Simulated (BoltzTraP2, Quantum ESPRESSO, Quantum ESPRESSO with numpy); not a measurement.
# Strain and the band edges of AgBr, part 2 of 2

Wanted: volume and shear deformation potentials of AgBr, with elastic constants from the same runs.

Quantum ESPRESSO 7.5; DFT LDA, scalar-relativistic, plane waves, PseudoDojo norm-conserving pseudopotentials.

So far. Step 6 (Ground state of the strained cell: uniform, -1 %): The run ends at a pressure of -2.93 GPa. Step 8 (Ground state of the strained cell: along z, +1 %): The run ends at a pressure of -4.62 GPa.

The database entry behind the starting cell differs from later determinations by our own check (about 0.6 % short of the room-temperature cell), so it need not match the best structure at ambient conditions.

**9. Strained cell: along z, +1 %**

The input, bands.in:

```
&CONTROL
  verbosity = 'high'
  calculation = 'bands'
  prefix      = 'x'
  outdir      = './tmp'
  pseudo_dir  = './pseudo'
/
&SYSTEM
  nbnd = 20
  ibrav       = 0
  nat         = 2
  ntyp        = 2
  ecutwfc     = 86.0
  occupations = 'fixed'
/
&ELECTRONS
  diago_full_acc = .true.
  diago_thr_init = 1.0d-9
  conv_thr         = 1.0d-10
  mixing_beta      = 0.7
  electron_maxstep = 100
/
ATOMIC_SPECIES
 Ag    107.8682  Ag.upf
 Br     79.9040  Br.upf
CELL_PARAMETERS angstrom
     0.000000000    2.870150000    2.898851500
     2.870150000    0.000000000    2.898851500
     2.870150000    2.870150000    0.000000000
ATOMIC_POSITIONS crystal
 Ag     0.000000000   0.000000000   0.000000000
 Br     0.500000000   0.500000000   0.500000000
K_POINTS crystal
 5
   0.000000000  0.000000000  0.000000000 1
   0.000000000  0.500000000  0.000000000 1
   0.500000000  0.000000000  0.000000000 1
   0.000000000  0.000000000  0.500000000 1
   0.500000000  0.500000000  0.500000000 1
```

The run is started by

```bash
$ OMP_NUM_THREADS=1 mpirun -n 8 pw.x -nk 8 -in bands.in > bands.out
```

What it wrote:

```text
[banner, memory and clock lines left out]
Program PWSCF v.7.5

     Atomic positions and unit cell read from directory:
     ./tmp/x.save/

     Message from routine setup:
     using ibrav=0 with symmetry is DISCOURAGED, use correct ibrav instead

     Message from routine divide_et_impera:
     suboptimal parallelization: some nodes have no k-points

     G-vector sticks info

     bravais-lattice index     =            0
     lattice parameter (alat)  =       7.7089  a.u.
     unit-cell volume          =     322.3011 (a.u.)^3
     number of atoms/cell      =            2
[...]
14.4056  19.7480  20.9195  20.9956

          k =-0.3553 0.3553 0.3518 (  4358 PWs)   bands (ev):

[...]
14.4056  19.7480  20.9195  20.9956

          k = 0.3553 0.3553-0.3518 (  4358 PWs)   bands (ev):

[...]
14.4056  19.7480  20.9195  20.9956

     [... levels at further points cut ...]
          k = 0.3553 0.3553 0.3518 (  4358 PWs)   bands (ev):

   -82.2206 -45.8129 -45.8118 -45.8106  -6.8874   2.4724   3.5773   3.6097
     5.2461   5.2486   5.5846   7.7202   7.7812  11.2756  14.0633  14.3125
    14.4056  19.7480  20.9195  20.9956

     XML data file, pseudopotentials, collected wavefunctions
```

Elapsed: 2.5 s, on 8 MPI ranks of Arm Neoverse N1, shared host; peak memory 0.32 GiB.

From the highest filled level of the list; bands 1 to 13 are filled. Levels at the listed points:

```
 k1   k2   k3  band 11 (eV)  band 12 (eV)  band 13 (eV)  band 14 (eV)  band 15 (eV)  band 16 (eV)
  0    0    0         -1.94         -1.94        -1.902        0.3471         9.807         9.837
  0  0.5    0        -2.197        -0.061             0         3.494         6.282         6.531
0.5    0    0        -2.197        -0.061             0         3.494         6.282         6.531
  0    0  0.5        -2.197        -0.061             0         3.494         6.282         6.531
0.5  0.5  0.5        -2.197        -0.061             0         3.494         6.282         6.531
```

**10. Ground state of the strained cell: along z, -1 %**

The opposite sign, so that central differences cancel the even orders.

The cell differs from the one that the last finished run ended in (a 4.079 → 4.039 Å, b 4.079 → 4.039 Å, α 60.2 → 59.8°, β 60.2 → 59.8°, γ 59.7 → 60.3°).

The input, scf.in:

```
&CONTROL
  calculation = 'scf'
  prefix      = 'x'
  outdir      = './tmp'
  pseudo_dir  = './pseudo'
  tprnfor     = .true.
  tstress     = .true.
/
&SYSTEM
  ibrav       = 0
  nat         = 2
  ntyp        = 2
  ecutwfc     = 86.0
  occupations = 'fixed'
  nbnd        = 15
/
&ELECTRONS
  conv_thr         = 1.0d-10
  mixing_beta      = 0.7
  electron_maxstep = 100
/
ATOMIC_SPECIES
 Ag    107.8682  Ag.upf
 Br     79.9040  Br.upf
CELL_PARAMETERS angstrom
     0.000000000    2.870150000    2.841448500
     2.870150000    0.000000000    2.841448500
     2.870150000    2.870150000    0.000000000
ATOMIC_POSITIONS crystal
 Ag     0.000000000   0.000000000   0.000000000
 Br     0.500000000   0.500000000   0.500000000
K_POINTS automatic
 8 8 8 0 0 0
```

The run is started by

```bash
$ OMP_NUM_THREADS=1 mpirun -n 8 pw.x -nk 8 -in scf.in > scf.out
```

What it wrote:

```text
[banner, memory and clock lines left out]
Program PWSCF v.7.5

     Message from routine setup:
     using ibrav=0 with symmetry is DISCOURAGED, use correct ibrav instead

     G-vector sticks info

     bravais-lattice index     =            0
     lattice parameter (alat)  =       7.6322  a.u.
     unit-cell volume          =     315.9189 (a.u.)^3
     number of atoms/cell      =            2
     number of atomic types    =            2
     number of electrons       =        26.00
[...]
atom    2 type  2   force =     0.00000000    0.00000000    0.00000000

     Total force =     0.000000     Total SCF correction =     0.000000

     Computing stress (Cartesian axis) and pressure

          total   stress  (Ry/bohr**3)                   (kbar)     P=      -38.24
  -0.00026502  -0.00000000  -0.00000000          -38.99       -0.00       -0.00
  -0.00000000  -0.00026502   0.00000000           -0.00      -38.99        0.00
  -0.00000000  -0.00000000  -0.00024973           -0.00       -0.00      -36.74

     XML data file, charge density, pseudopotentials, collected wavefunctions
[key lines of the parts left out:]
!    total energy              =    -341.57076969 Ry
convergence has been achieved in   9 iterations
```

The job ended after 22 s (8 MPI ranks; peak memory 0.32 GiB).

The run ends at a pressure of -3.82 GPa.

**11. Strained cell: along z, -1 %**

Edit bands.in of step 9 so:

```diff
@@ -26,4 +26,4 @@
 CELL_PARAMETERS angstrom
-     0.000000000    2.870150000    2.898851500
-     2.870150000    0.000000000    2.898851500
+     0.000000000    2.870150000    2.841448500
+     2.870150000    0.000000000    2.841448500
      2.870150000    2.870150000    0.000000000
```

The run is started by

```bash
$ OMP_NUM_THREADS=1 mpirun -n 8 pw.x -nk 8 -in bands.in > bands.out
```

What it wrote:

```text
[banner, memory and clock lines left out]
Program PWSCF v.7.5

     Atomic positions and unit cell read from directory:
     ./tmp/x.save/

     Message from routine setup:
     using ibrav=0 with symmetry is DISCOURAGED, use correct ibrav instead

     Message from routine divide_et_impera:
     suboptimal parallelization: some nodes have no k-points

     G-vector sticks info

     bravais-lattice index     =            0
     lattice parameter (alat)  =       7.6322  a.u.
     unit-cell volume          =     315.9189 (a.u.)^3
     number of atoms/cell      =            2
[...]
14.7108  20.1369  21.2709  21.3543

          k =-0.3518 0.3518 0.3553 (  4270 PWs)   bands (ev):

[...]
14.7108  20.1369  21.2709  21.3543

          k = 0.3518 0.3518-0.3553 (  4270 PWs)   bands (ev):

[...]
14.7108  20.1369  21.2709  21.3543

     [... levels at further points cut ...]
          k = 0.3518 0.3518 0.3553 (  4270 PWs)   bands (ev):

   -81.9513 -45.5447 -45.5427 -45.5420  -6.6507   2.6440   3.7867   3.8191
     5.5135   5.5161   5.8621   8.0583   8.1204  11.5602  14.5214  14.6122
    14.7108  20.1369  21.2709  21.3543

     XML data file, pseudopotentials, collected wavefunctions
```

Run time: 2.4 s. Hardware: 8 MPI ranks; peak memory 0.32 GiB.

From the highest filled level of the list; bands 1 to 13 are filled. Levels at the listed points:

```
 k1   k2   k3  band 11 (eV)  band 12 (eV)  band 13 (eV)  band 14 (eV)  band 15 (eV)  band 16 (eV)
  0    0    0        -2.026        -1.986        -1.986        0.3435         9.815         9.815
  0  0.5    0        -2.258       -0.0622             0          3.44         6.401         6.492
0.5    0    0        -2.258       -0.0622             0          3.44         6.401         6.492
  0    0  0.5        -2.258       -0.0622             0          3.44         6.401         6.492
0.5  0.5  0.5        -2.258       -0.0622             0          3.44         6.401         6.492
```

**12. Ground state of the strained cell: shear along [111], +1 %**

A shear along [111] gives the trigonal potential and C44.

The cell differs from the one that the last finished run ended in (a 4.039 → 4.100 Å, b 4.039 → 4.100 Å, c 4.059 → 4.100 Å, α 59.8 → 58.7°, β 59.8 → 58.7°, γ 60.3 → 58.7°).

Edit scf.in of step 10 so:

```diff
@@ -25,5 +25,5 @@
 CELL_PARAMETERS angstrom
-     0.000000000    2.870150000    2.841448500
-     2.870150000    0.000000000    2.841448500
-     2.870150000    2.870150000    0.000000000
+     0.057403000    2.898851500    2.898851500
+     2.898851500    0.057403000    2.898851500
+     2.898851500    2.898851500    0.057403000
 ATOMIC_POSITIONS crystal
```

The run is started by

```bash
$ OMP_NUM_THREADS=1 mpirun -n 8 pw.x -nk 8 -in scf.in > scf.out
```

What it wrote:

```text
[banner, memory and clock lines left out]
Program PWSCF v.7.5

     Message from routine setup:
     using ibrav=0 with symmetry is DISCOURAGED, use correct ibrav instead

     G-vector sticks info

     bravais-lattice index     =            0
     lattice parameter (alat)  =       7.7479  a.u.
     unit-cell volume          =     319.0149 (a.u.)^3
     number of atoms/cell      =            2
     number of atomic types    =            2
     number of electrons       =        26.00
[...]
atom    2 type  2   force =    -0.00000000    0.00000000   -0.00000000

     Total force =     0.000000     Total SCF correction =     0.000000

     Computing stress (Cartesian axis) and pressure

          total   stress  (Ry/bohr**3)                   (kbar)     P=      -42.50
  -0.00028889  -0.00001303  -0.00001303          -42.50       -1.92       -1.92
  -0.00001303  -0.00028889  -0.00001303           -1.92      -42.50       -1.92
  -0.00001303  -0.00001303  -0.00028889           -1.92       -1.92      -42.50

     XML data file, charge density, pseudopotentials, collected wavefunctions
[key lines of the parts left out:]
!    total energy              =    -341.56981576 Ry
convergence has been achieved in   9 iterations
```

Wall time 25 s (8 MPI ranks); peak memory 0.32 GiB; 3.3 min of CPU time.

The run ends at a pressure of -4.25 GPa.

**13. Strained cell: shear along [111], +1 %**

Edit bands.in of step 11 so:

```diff
@@ -26,5 +26,5 @@
 CELL_PARAMETERS angstrom
-     0.000000000    2.870150000    2.841448500
-     2.870150000    0.000000000    2.841448500
-     2.870150000    2.870150000    0.000000000
+     0.057403000    2.898851500    2.898851500
+     2.898851500    0.057403000    2.898851500
+     2.898851500    2.898851500    0.057403000
 ATOMIC_POSITIONS crystal
```

The run is started by

```bash
$ OMP_NUM_THREADS=1 mpirun -n 8 pw.x -nk 8 -in bands.in > bands.out
```

What it wrote:

```text
[banner, memory and clock lines left out]
Program PWSCF v.7.5

     Atomic positions and unit cell read from directory:
     ./tmp/x.save/

     Message from routine setup:
     using ibrav=0 with symmetry is DISCOURAGED, use correct ibrav instead

     Message from routine divide_et_impera:
     suboptimal parallelization: some nodes have no k-points

     G-vector sticks info

     bravais-lattice index     =            0
     lattice parameter (alat)  =       7.7479  a.u.
     unit-cell volume          =     319.0149 (a.u.)^3
     number of atoms/cell      =            2
[...]
14.5682  19.9271  20.8280  21.4301

          k =-0.3643 0.3572 0.3572 (  4304 PWs)   bands (ev):

[...]
14.5682  19.9271  20.8280  21.4301

          k = 0.3572 0.3572-0.3643 (  4304 PWs)   bands (ev):

[...]
14.5682  19.9271  20.8280  21.4301

     [... levels at further points cut ...]
          k = 0.3501 0.3501 0.3501 (  4260 PWs)   bands (ev):

   -82.0846 -45.6763 -45.6763 -45.6750  -6.7950   2.5323   3.7669   3.7669
     5.3690   5.3690   5.6753   7.9147   7.9147  11.5246  14.2310  14.7085
    14.7085  20.0437  21.0297  21.0297

     XML data file, pseudopotentials, collected wavefunctions
```

Wall time 2.5 s (8 MPI ranks); peak memory 0.32 GiB.

From the highest filled level of the list; bands 1 to 13 are filled. Levels at the listed points:

```
 k1   k2   k3  band 11 (eV)  band 12 (eV)  band 13 (eV)  band 14 (eV)  band 15 (eV)  band 16 (eV)
  0    0    0        -2.056        -1.892        -1.892        0.3551         9.595         9.965
  0  0.5    0        -2.193        -0.031             0         3.445         6.365         6.405
0.5    0    0        -2.193        -0.031             0         3.445         6.365         6.405
  0    0  0.5        -2.193        -0.031             0         3.445         6.365         6.405
0.5  0.5  0.5        -2.264       -0.0243       -0.0243         3.586         6.292          6.77
```

**14. Ground state of the strained cell: shear along [111], -1 %**

The opposite sign, so that central differences cancel the even orders.

The cell differs from the one that the last finished run ended in (a 4.100 → 4.019 Å, b 4.100 → 4.019 Å, c 4.100 → 4.019 Å, α 58.7 → 61.3°, β 58.7 → 61.3°, γ 58.7 → 61.3°).

Edit scf.in of step 12 so:

```diff
@@ -25,5 +25,5 @@
 CELL_PARAMETERS angstrom
-     0.057403000    2.898851500    2.898851500
-     2.898851500    0.057403000    2.898851500
-     2.898851500    2.898851500    0.057403000
+    -0.057403000    2.841448500    2.841448500
+     2.841448500   -0.057403000    2.841448500
+     2.841448500    2.841448500   -0.057403000
 ATOMIC_POSITIONS crystal
```

The run is started by

```bash
$ OMP_NUM_THREADS=1 mpirun -n 8 pw.x -nk 8 -in scf.in > scf.out
```

What it wrote:

```text
[banner, memory and clock lines left out]
Program PWSCF v.7.5

     Message from routine setup:
     using ibrav=0 with symmetry is DISCOURAGED, use correct ibrav instead

     G-vector sticks info

     bravais-lattice index     =            0
     lattice parameter (alat)  =       7.5945  a.u.
     unit-cell volume          =     319.0136 (a.u.)^3
     number of atoms/cell      =            2
     number of atomic types    =            2
     number of electrons       =        26.00
[...]
atom    2 type  2   force =    -0.00000000    0.00000000    0.00000000

     Total force =     0.000000     Total SCF correction =     0.000000

     Computing stress (Cartesian axis) and pressure

          total   stress  (Ry/bohr**3)                   (kbar)     P=      -42.50
  -0.00028889   0.00001261   0.00001261          -42.50        1.86        1.86
   0.00001261  -0.00028889   0.00001261            1.86      -42.50        1.86
   0.00001261   0.00001261  -0.00028889            1.86        1.86      -42.50

     XML data file, charge density, pseudopotentials, collected wavefunctions
[key lines of the parts left out:]
!    total energy              =    -341.56981715 Ry
convergence has been achieved in   9 iterations
```

Wall time 24 s (8 MPI ranks); peak memory 0.32 GiB.

The run ends at a pressure of -4.25 GPa.

**15. Strained cell: shear along [111], -1 %**

Edit bands.in of step 13 so:

```diff
@@ -26,5 +26,5 @@
 CELL_PARAMETERS angstrom
-     0.057403000    2.898851500    2.898851500
-     2.898851500    0.057403000    2.898851500
-     2.898851500    2.898851500    0.057403000
+    -0.057403000    2.841448500    2.841448500
+     2.841448500   -0.057403000    2.841448500
+     2.841448500    2.841448500   -0.057403000
 ATOMIC_POSITIONS crystal
```

The run is started by

```bash
$ OMP_NUM_THREADS=1 mpirun -n 8 pw.x -nk 8 -in bands.in > bands.out
```

What it wrote:

```text
[banner, memory and clock lines left out]
Program PWSCF v.7.5

     Atomic positions and unit cell read from directory:
     ./tmp/x.save/

     Message from routine setup:
     using ibrav=0 with symmetry is DISCOURAGED, use correct ibrav instead

     Message from routine divide_et_impera:
     suboptimal parallelization: some nodes have no k-points

     G-vector sticks info

     bravais-lattice index     =            0
     lattice parameter (alat)  =       7.5945  a.u.
     unit-cell volume          =     319.0136 (a.u.)^3
     number of atoms/cell      =            2
[...]
14.7062  19.9849  20.8529  21.1930

          k =-0.3431 0.3501 0.3501 (  4326 PWs)   bands (ev):

[...]
14.7062  19.9849  20.8529  21.1930

          k = 0.3501 0.3501-0.3431 (  4326 PWs)   bands (ev):

[...]
14.7062  19.9849  20.8529  21.1930

     [... levels at further points cut ...]
          k = 0.3572 0.3572 0.3572 (  4278 PWs)   bands (ev):

   -82.0845 -45.6788 -45.6746 -45.6746  -6.7344   2.5934   3.6379   3.6379
     5.3980   5.3980   5.7739   7.9279   7.9279  11.3223  14.3201  14.3201
    14.3384  19.8742  21.2683  21.2683

     XML data file, pseudopotentials, collected wavefunctions
```

Wall time 2.4 s (8 MPI ranks); peak memory 0.32 GiB; 18 s of CPU time.

From the highest filled level of the list; bands 1 to 13 are filled. Levels at the listed points:

```
 k1   k2   k3  band 11 (eV)  band 12 (eV)  band 13 (eV)  band 14 (eV)  band 15 (eV)  band 16 (eV)
  0    0    0        -1.995        -1.995        -1.841        0.3588         9.717         9.717
  0  0.5    0        -2.222       -0.0327             0         3.516         6.333          6.53
0.5    0    0        -2.222       -0.0327             0         3.516         6.333          6.53
  0    0  0.5        -2.222       -0.0327             0         3.516         6.333          6.53
0.5  0.5  0.5        -2.162       -0.0075       -0.0075         3.387         6.385         6.385
```

**16. Deformation potentials**

Levels of different cells share no zero. Differences between bands need none; single edges are taken against the potential at the nuclei and a deep semicore band.

This step: DFT LDA, scalar-relativistic, plane waves, PseudoDojo norm-conserving pseudopotentials (Quantum ESPRESSO with numpy post-processing).

This step gave:

```
bulk modulus                            : 39.9 GPa
conduction volume potential             : -3.319 eV, from the deepest semicore band
valence volume potential                : -3.467 eV, from the deepest semicore band
C11                                     : 52.4 GPa
C12                                     : 33.4 GPa
C44                                     : 9.4 GPa
effective acoustic potentials           : 3.32 eV, electrons, as the scattering model takes them: the volume part, with a shear part where a uniaxial potential or b and d were obtained; below cubic symmetry the r.m.s. over the strain directions that were run, each counted once
volume deformation potential of the gap : 0.149 eV, dE_gap/dlnV
pressure coefficient of the gap         : -3.7 meV/GPa
```

Central differences at +-0.01; hydro per unit volume strain; trig: xy = yz = xz; mean over a degenerate set; potential at the nuclei: smooth potential under a Gaussian of 0.2 Å, mean over atoms; neither reference gives absolute potentials. Deformation, by row:

```
strain        band  point  kx (Å⁻¹)  ky (Å⁻¹)  kz (Å⁻¹)  dE/d(strain), from the electrostatic potential at the nuclei (eV)  the same from the deepest semicore band (eV)  lowest branch less the mean (eV)  highest branch less the mean (eV)
 hydro  conduction      Γ         0         0         0                                                             -3.486                                        -3.319                                 -                                  -
 hydro     valence      L    -0.547     0.547    -0.547                                                             -3.634                                        -3.467                                 0                                  0
    zz  conduction      Γ         0         0         0                                                             -3.486                                        -3.319                                 -                                  -
    zz     valence      L    -0.547     0.547    -0.547                                                             -3.634                                        -3.467                            -3.079                              3.079
  trig  conduction      Γ         0         0         0                                                             -0.006                                        -0.003                                 -                                  -
  trig     valence      L    -0.547     0.547    -0.547                                                               0.22                                         0.224                            -1.593                              1.593
  trig     valence      L    -0.547    -0.547    -0.547                                                             -0.659                                        -0.655                                 0                                  0
```

One per cent more volume, by uniform scaling, moves the gap of 0.38 eV by +1 meV.

**17. Summary of results**

```json
{"bulk modulus": "39.9 GPa", "conduction volume potential": "-3.319 eV, from the deepest semicore band", "valence volume potential": "-3.467 eV, from the deepest semicore band", "C11": "52.4 GPa", "C12": "33.4 GPa", "C44": "9.4 GPa", "effective acoustic potentials": "3.32 eV, electrons, as the scattering model takes them: the volume part, with a shear part where a uniaxial potential or b and d were obtained; below cubic symmetry the r.m.s. over the strain directions that were run, each counted once", "volume deformation potential of the gap": "0.149 eV, dE_gap/dlnV", "pressure coefficient of the gap": "-3.7 meV/GPa"}
```

In words: The gap changes by 0.15 eV per unit of uniform volume strain, and by -4 meV per GPa of hydrostatic pressure. The gap hardly moves with uniform scaling of the cell. Differences between bands need no reference. Shifts of a single edge depend on the reference, and neither one used here is absolute. Spin–orbit coupling is left out, which can shift and split bands of the heavier elements.

[Launcher and loader lines and one remark on files are left out of these logs.]

[Logs are printed without paths, hosts, clocks, repeated set-up lines and the standing remarks that a program may print on its own settings, such as how far it seeks lower states.]

[Hosts, paths, dates, database ids (printed as entryN), source tags and the programs' standing remarks are cut or masked in the printed files.]
